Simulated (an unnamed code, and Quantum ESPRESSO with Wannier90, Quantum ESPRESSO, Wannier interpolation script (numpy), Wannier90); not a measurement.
**ZrH: Hall conductivities by two programs**

The same cell of ZrH goes through two programs. Which numbers are robust?

Main program and level: unnamed code, and Quantum ESPRESSO with Wannier90; PBE, plane waves, spinors with spin–orbit coupling; Wannier interpolation.

Report form: the programs' logs are mostly left out.

### Step 1. Set-up

The structure is tetragonal, space group I-4m2 (No. 119). Conventional cell: a = 3.288 Å, b = 3.288 Å, c = 5.009 Å, α = 90.00°, β = 90.00°, γ = 90.00°. Nearest to Zr lie 4 H at 2.07 Å. H has 4 Zr at 2.07 Å nearest. Farther neighbours are not listed.

The cell is taken from the Materials Project. The cell comes from a database of computed structures and need not be a phase that has been made.

### Step 2. Self-consistent run, the unnamed code

A spin Hall current needs spin–orbit coupling here, so the states are spinors from the start. The run fixes the density and the energy scale for the windows of the Wannier step. A path through the zone is solved too, as a test for the model.

File input.yaml:

```yaml
crystal:
  lattice:
    - [-1.643908, 1.643908, 2.504399]
    - [1.643908, -1.643908, 2.504399]
    - [1.643908, 1.643908, -2.504399]
  atoms:
    - { symbol: Zr, position: [0.0, 0.0, 0.0] }
    - { symbol: H, position: [0.75, 0.25, 0.5] }
kpoints:
  mp_grid: { grid: [9, 9, 9] }
  band_path:
    path:
      - [0.0, 0.0, 0.0]
      - [0.0, 0.0, 0.5]
      - [0.25, 0.25, 0.25]
      - [0.0, 0.5, 0.0]
      - [0.0, 0.0, 0.0]
      - [0.5, 0.5, -0.5]
    npoints: 15
scf:
  occupations: { method: fermi_dirac, width: 0.05 }
  n_extra_bands: 17
  max_iter: 120
hamiltonian:
  xc: pbe
magnetization:
  noncollinear: true
  spin_orbit: true
output:
  write_bands: true
  eigenvalues: true
checkpoint:
  write: ck
```

Started as:

```sh
$ dft run input.yaml --threads 2 --pin off --max-ram 6144MiB --backend cpu --events-out ev --progress --plain --runs-dir out
```

Elapsed: 8.9 s, on 2 threads of Arm Neoverse V2, shared host; peak memory 0.43 GiB.

Read from the output:

| Item | Value |
| --- | --- |
| Fermi energy | 12.07 eV |

The run, held to time reversal, converged; its Fermi energy lies at 12.07 eV on this program's zero.

### Step 3. Wannier functions

The dense sums are done on a tight-binding model made from this coarse mesh. The frozen window covers the Fermi energy, where the model has to be best; the outer window reaches high to give the trial orbitals states to project on.

Trial orbitals: Zr 5s, Zr 5p, Zr 4d and H 1s (20 spinor functions). The windows are counted from the Fermi energy of the run before: outer to 43.8 eV above it, frozen to 3.0 eV.

input.yaml, the sections that differ from step 2:

```yaml
kpoints:
  mp_grid: { grid: [9, 9, 9] }
checkpoint:
  read: ck
output:
  wannier:
    kmesh: [6, 6, 6]
    projections:
      - { species: Zr, l: s, shell: 5 }
      - { species: Zr, l: p, shell: 5 }
      - { species: Zr, l: d, shell: 4 }
      - { species: H, l: s, shell: 1 }
    seedname: w
    disentanglement: { window: [4.08, 55.87], frozen_window: [4.08, 15.07] }
# crystal, scf, hamiltonian, magnetization: as in step 2
```

Elapsed: 27 s, on 2 threads; peak memory 0.82 GiB; 50 s of CPU time.

The run wrote the overlaps, projections and energies for the next step.

### Step 4. Berry-phase sums

Now the model is summed over the zone. Several meshes show the convergence; the finer ones use the symmetry of the state to skip equivalent points.

A script picks the subspace from the projections, lowers the spread by a short descent, and takes spin and orbital operators from the orthonormalised projections. Pairs of states closer than 0.02 eV are damped in the spin and orbital sums (the key broadening serves the optics alone). Meshes are rounded to multiples of the Wannier mesh, and the results are averaged over the point group, which imposes its zeros and equalities. The tops of the windows are set anew from the energies on the Wannier mesh. 

File berry.in:

```
seed = w
model = projections
fermi_energy = 12.06814
temperature = 300
threads = 2
electrons = 5
meshes = 30 30 30  66 66 66  96 96 96
reduce_mesh = true
outer_window = 4.08 55.29
frozen_window = 4.08 15.07
subspace_iterations = 15
spread_steps = 150
start = atomic
broadening = 0.1
plane = -0.0 -0.5 -0.5  0 1 0  0 0 1
plane_points = 61
node_window = 0.2
node_mesh = 14
bands_file = bands.tsv
path = 0 0 0  -0 0 0.5  0.25 0.25 0.25  0 0.5 -0  0 0 0  0.5 0.5 -0.5
check_window = 1.5
```

Started as:

```sh
$ python berry.py berry.in
```

It took 75 s on 2 threads; peak memory 0.74 GiB; 2.1 min of CPU time.

Counting electrons on the dense mesh moves the Fermi energy by -20 meV from the typed one; the mesh and smearing of the self-consistent run and the miss of the model all enter. All sums of the script use the moved value.

The model follows the run's bands within 1.5 eV of the Fermi energy to 9.8 meV r.m.s. and 68 meV at worst, inside the 50 and 400 meV that were set as limits.

On the meshes from coarse to fine the spin Hall component z:xy at 300 K reads -59, -56 and -57 (hbar/e) S/cm. The last step changes it by under 1 %, so at the Fermi energy the sum has settled for this model.

T = 300 K, mesh [96, 96, 96]. Spin Hall conductivity against shift of the Fermi energy, zero at the neutral filling; values in (hbar/e) S/cm:

| shift of the Fermi energy (eV) | z:xy | x:yz | y:zx |
| --- | --- | --- | --- |
| -1.50 | 78 | 62.3 | 52.6 |
| -1.35 | 95.3 | 54.6 | 47.7 |
| -1.20 | 95.5 | 87.9 | 41.1 |
| -1.05 | 78.9 | 111 | 46.3 |
| -0.95 | 83.9 | 116 | 48.5 |
| -0.80 | 141 | 110 | 36.3 |
| -0.65 | -21.2 | 55 | 46.7 |
| -0.50 | -98.4 | -74 | 16.6 |
| -0.35 | -126 | -130 | -65.9 |
| -0.20 | -100 | -117 | -126 |
| -0.05 | -61.5 | -114 | -117 |
| 0.00 | -56.7 | -113 | -115 |
| 0.05 | -58.3 | -114 | -114 |
| 0.20 | -73.5 | -143 | -151 |
| 0.35 | -131 | -238 | -263 |
| 0.50 | -328 | -330 | -354 |
| 0.65 | -487 | -392 | -438 |
| 0.80 | -589 | -413 | -482 |
| 0.95 | -556 | -538 | -621 |
| 1.05 | -485 | -522 | -615 |
| 1.20 | -401 | -230 | -286 |
| 1.35 | -317 | -123 | -190 |
| 1.50 | -55.8 | -79.3 | -160 |

### Step 5. SCF on spinors, Quantum ESPRESSO

The second program starts from the same cell.

File scf.in:

```
&control
  calculation = 'scf', prefix = 'w', outdir = './tmp', pseudo_dir = './pseudo'
/
&system
  ibrav = 0, nat = 2, ntyp = 2
  ecutwfc = 61
  occupations = 'smearing', smearing = 'fd', degauss = 0.003675
  nbnd = 31
  noncolin = .true., lspinorb = .true.
/
&electrons
  conv_thr = 1e-09, mixing_beta = 0.4, mixing_mode = 'plain', electron_maxstep = 100
/
CELL_PARAMETERS angstrom
 -1.64390800 1.64390800 2.50439900
 1.64390800 -1.64390800 2.50439900
 1.64390800 1.64390800 -2.50439900
ATOMIC_SPECIES
 Zr 1.0 Zr.upf
 H 1.0 H.upf
ATOMIC_POSITIONS crystal
 Zr 0.00000000 0.00000000 0.00000000
 H 0.75000000 0.25000000 0.50000000
K_POINTS automatic
 9 9 9 0 0 0
```

Started as:

```sh
$ OMP_NUM_THREADS=1 mpirun -n 2 pw.x -nk 2 -in scf.in > scf.out
```

Read from the output:

```
Fermi energy : 12.17 eV
```

The run, held to time reversal, converged; its Fermi energy lies at 12.17 eV on this program's zero.

### Step 6. States on the Wannier mesh

This interface needs every point of a uniform mesh, without symmetry, and many empty states for the outer window.

File nscf.in:

```
&control
  calculation = 'nscf', prefix = 'w', outdir = './tmp', pseudo_dir = './pseudo', verbosity = 'low'
/
&system
  ibrav = 0, nat = 2, ntyp = 2
  ecutwfc = 61
  occupations = 'smearing', smearing = 'fd', degauss = 0.003675
  nbnd = 50
  noncolin = .true., lspinorb = .true.
  nosym = .true., noinv = .true.
/
&electrons
  conv_thr = 1e-09, mixing_beta = 0.4, mixing_mode = 'plain', electron_maxstep = 100, diago_full_acc = .true.
/
CELL_PARAMETERS angstrom
 -1.64390800 1.64390800 2.50439900
 1.64390800 -1.64390800 2.50439900
 1.64390800 1.64390800 -2.50439900
ATOMIC_SPECIES
 Zr 1.0 Zr.upf
 H 1.0 H.upf
ATOMIC_POSITIONS crystal
 Zr 0.00000000 0.00000000 0.00000000
 H 0.75000000 0.25000000 0.50000000
K_POINTS crystal
216
 0.0000000000 0.0000000000 0.0000000000 0.00462963
 0.0000000000 0.0000000000 0.1666666667 0.00462963
 0.0000000000 0.0000000000 0.3333333333 0.00462963
 ... (the rest of the uniform mesh)
```

Started as:

```sh
$ OMP_NUM_THREADS=1 mpirun -n 2 pw.x -nk 2 -in nscf.in > nscf.out
```

### Step 7. Overlaps, projections and spin matrices

Overlaps between neighbouring points give spreads and the position operator; the spin matrices serve the spin current.

File pw2wan.in:

```
&inputpp
  outdir = './tmp', prefix = 'w', seedname = 'w'
  write_mmn = .true., write_amn = .true., write_spn = .true., spn_formatted = .true.
/
```

Started as:

```sh
$ OMP_NUM_THREADS=1 mpirun -n 2 pw2wannier90.x -in pw2wan.in > pw2wannier90.out
```

### Step 8. Wannier90

Wannier90 first disentangles the subspace, then fixes the gauge.

File w.win:

```
num_wann = 20
num_bands = 42
exclude_bands = 1-8
dis_win_max = 43.36
dis_froz_max = 15.17
dis_num_iter = 200
dis_conv_tol = 1e-7
dis_mix_ratio = 0.8
num_iter = 200
conv_tol = 1e-6
conv_window = 4
num_print_cycles = 50
guiding_centres = true
spinors = true
spn_formatted = true
write_u_matrices = true
begin projections
f=0.000000,0.000000,0.000000:s;p;d
f=0.750000,0.250000,0.500000:s
end projections
begin unit_cell_cart
ang
 -1.64390800 1.64390800 2.50439900
 1.64390800 -1.64390800 2.50439900
 1.64390800 1.64390800 -2.50439900
end unit_cell_cart
begin atoms_frac
Zr 0.00000000 0.00000000 0.00000000
H 0.75000000 0.25000000 0.50000000
end atoms_frac
mp_grid = 6 6 6
begin kpoints
 0.0000000000 0.0000000000 0.0000000000
 0.0000000000 0.0000000000 0.1666666667
 0.0000000000 0.0000000000 0.3333333333
 ... (the rest of the uniform mesh)
end kpoints
```

Started as:

```sh
$ OMP_NUM_THREADS=1 mpirun -n 2 wannier90.x w > wannier90.out
```

This step gave:

- gauge-invariant spread: 22.22 Å²
- diagonal spread: 0.009532 Å²
- off-diagonal spread: 4.664 Å²
- total spread: 26.89 Å²

Interpolated by postw90 (geninterp) along a path through the zone, the model misses the run's bands near the Fermi energy by 5.5 meV r.m.s. (27 meV at most).

### Step 9. Berry-phase sums

The same sums are made on Wannier90's model.

A script takes Wannier90's subspace and gauge as they are, with no iterations of its own, and reads the exact spin matrices. Pairs of states closer than 0.02 eV are damped in the spin and orbital sums (the key broadening serves the optics alone). Meshes are rounded to multiples of the Wannier mesh, and the results are averaged over the point group, which imposes its zeros and equalities. 

File berry.in:

```
seed = w
model = wannier90
reduce_mesh = true
fermi_energy = 12.16952
temperature = 300
threads = 2
electrons = 5
meshes = 30 30 30  66 66 66  96 96 96
outer_window = 4.13 43.36
frozen_window = 4.13 15.17
broadening = 0.1
plane = -0.0 -0.5 -0.5  0 1 0  0 0 1
plane_points = 61
node_window = 0.2
node_mesh = 14
```

Started as:

```sh
$ python berry.py berry.in
```

Elapsed: 62 s, on 2 threads; peak memory 0.34 GiB; 1.9 min of CPU time.

The model follows the run's bands within 1.5 eV of the Fermi energy to 5.5 meV r.m.s. and 27 meV at worst, inside the 50 and 400 meV that were set as limits.

On the meshes from coarse to fine the spin Hall component z:xy at 300 K reads -60, -62 and -60 (hbar/e) S/cm. The last step changes it by about 2 %, so at the Fermi energy the sum has settled for this model.

### Step 10. The two chains compared

Potentials: PAW in the unnamed code, norm-conserving in Quantum ESPRESSO. Cutoffs 420 and 829.9 eV, self-consistent meshes 9×9×9 and 9×9×9, smearing 0.05 and 0.05 eV.

| quantity | unnamed code | Quantum ESPRESSO |
| --- | --- | --- |
| spin Hall conductivity ((hbar/e) S/cm) | -57 | -60 |
| miss along the path near the Fermi energy, r.m.s. (eV) | 0.009774 | 0.0055 |

The runs together, line z:xy. Spin Hall conductivity, z:xy against shift of the Fermi energy, zero at the neutral filling; values in (hbar/e) S/cm:

| shift of the Fermi energy (eV) | unnamed code | Quantum ESPRESSO |
| --- | --- | --- |
| -1.50 | 78 | 74.2 |
| -1.35 | 95.3 | 85.5 |
| -1.20 | 95.5 | 87.9 |
| -1.05 | 78.9 | 85 |
| -0.95 | 83.9 | 97.1 |
| -0.80 | 141 | 108 |
| -0.65 | -21.2 | -30.4 |
| -0.50 | -98.4 | -112 |
| -0.35 | -126 | -142 |
| -0.20 | -100 | -115 |
| -0.05 | -61.5 | -68.4 |
| 0.00 | -56.7 | -60.4 |
| 0.05 | -58.3 | -58.6 |
| 0.20 | -73.5 | -68.7 |
| 0.35 | -131 | -127 |
| 0.50 | -328 | -336 |
| 0.65 | -487 | -500 |
| 0.80 | -589 | -600 |
| 0.95 | -556 | -562 |
| 1.05 | -485 | -488 |
| 1.20 | -401 | -388 |
| 1.35 | -317 | -320 |
| 1.50 | -55.8 | -77.6 |

### Step 11. A check by hand

The volume an atom is 13.54 Å³, and its cube root, d = 2.38 Å, serves as a length scale. One conductance quantum over that length gives (e²/h)/d = 3.874×10⁻⁵ S / 2.38×10⁻⁸ cm = 1628 S/cm. The computed -60 (ħ/e) × S/cm is -0.04 of that. For a sample with a resistivity of 50 μΩ cm (σ = 2×10⁴ S/cm, a value assumed for the example) the spin Hall angle, θ = (2e/ħ) σ_s/σ, would be 2 × -60/20000 = -0.6 %; authors who leave out the factor 2 quote half of that.

### Step 12. Results

```
spin Hall conductivity, unnamed          : -57 (hbar/e) S/cm
spin Hall conductivity, Quantum ESPRESSO : -60 (hbar/e) S/cm
```

**Reading.** The spin Hall conductivities, -57 and -60, differ by 5 % of the larger. Over the scan the two curves (z:xy) lie furthest apart at a shift of -0.75 eV (79.5 against 43), which is 5.9 % of the larger curve's peak. Both models are summed by one script on like meshes, so this tests the states and the Wannier functions, not the sum. The spin operators differ too: projected for the unnamed code, exact for Quantum ESPRESSO. postw90, at 0 K, on coarse meshes and at the typed Fermi energy, gives a spin Hall component z:xy of -41.9 on 24×24×24; sums at 0 K on such meshes scatter, so these are rough checks. Only the intrinsic part is computed; wherever there are carriers, scattering adds side-jump and skew parts of either sign. The cell comes from a database of computed structures and need not be a phase that has been made.

[Logs and program files are shortened in this print: banners, set-up blocks, solver, clock and traceback lines can be left out without a mark of their own.]

[Logs are printed without paths, hosts, clocks, repeated set-up lines and the standing remarks that a program may print on its own settings, such as how far it seeks lower states.]

[Hosts, paths, dates, database ids (printed as entryN), source tags and the programs' standing remarks are cut or masked in the printed files.]

[Where a cell is said to come from a database of computed structures, the database is the Materials Project.]

[Lattice constants of own cells that a recipe calls measured were typed without a cited source.]

[This study's Quantum ESPRESSO runs used version 7.5.]
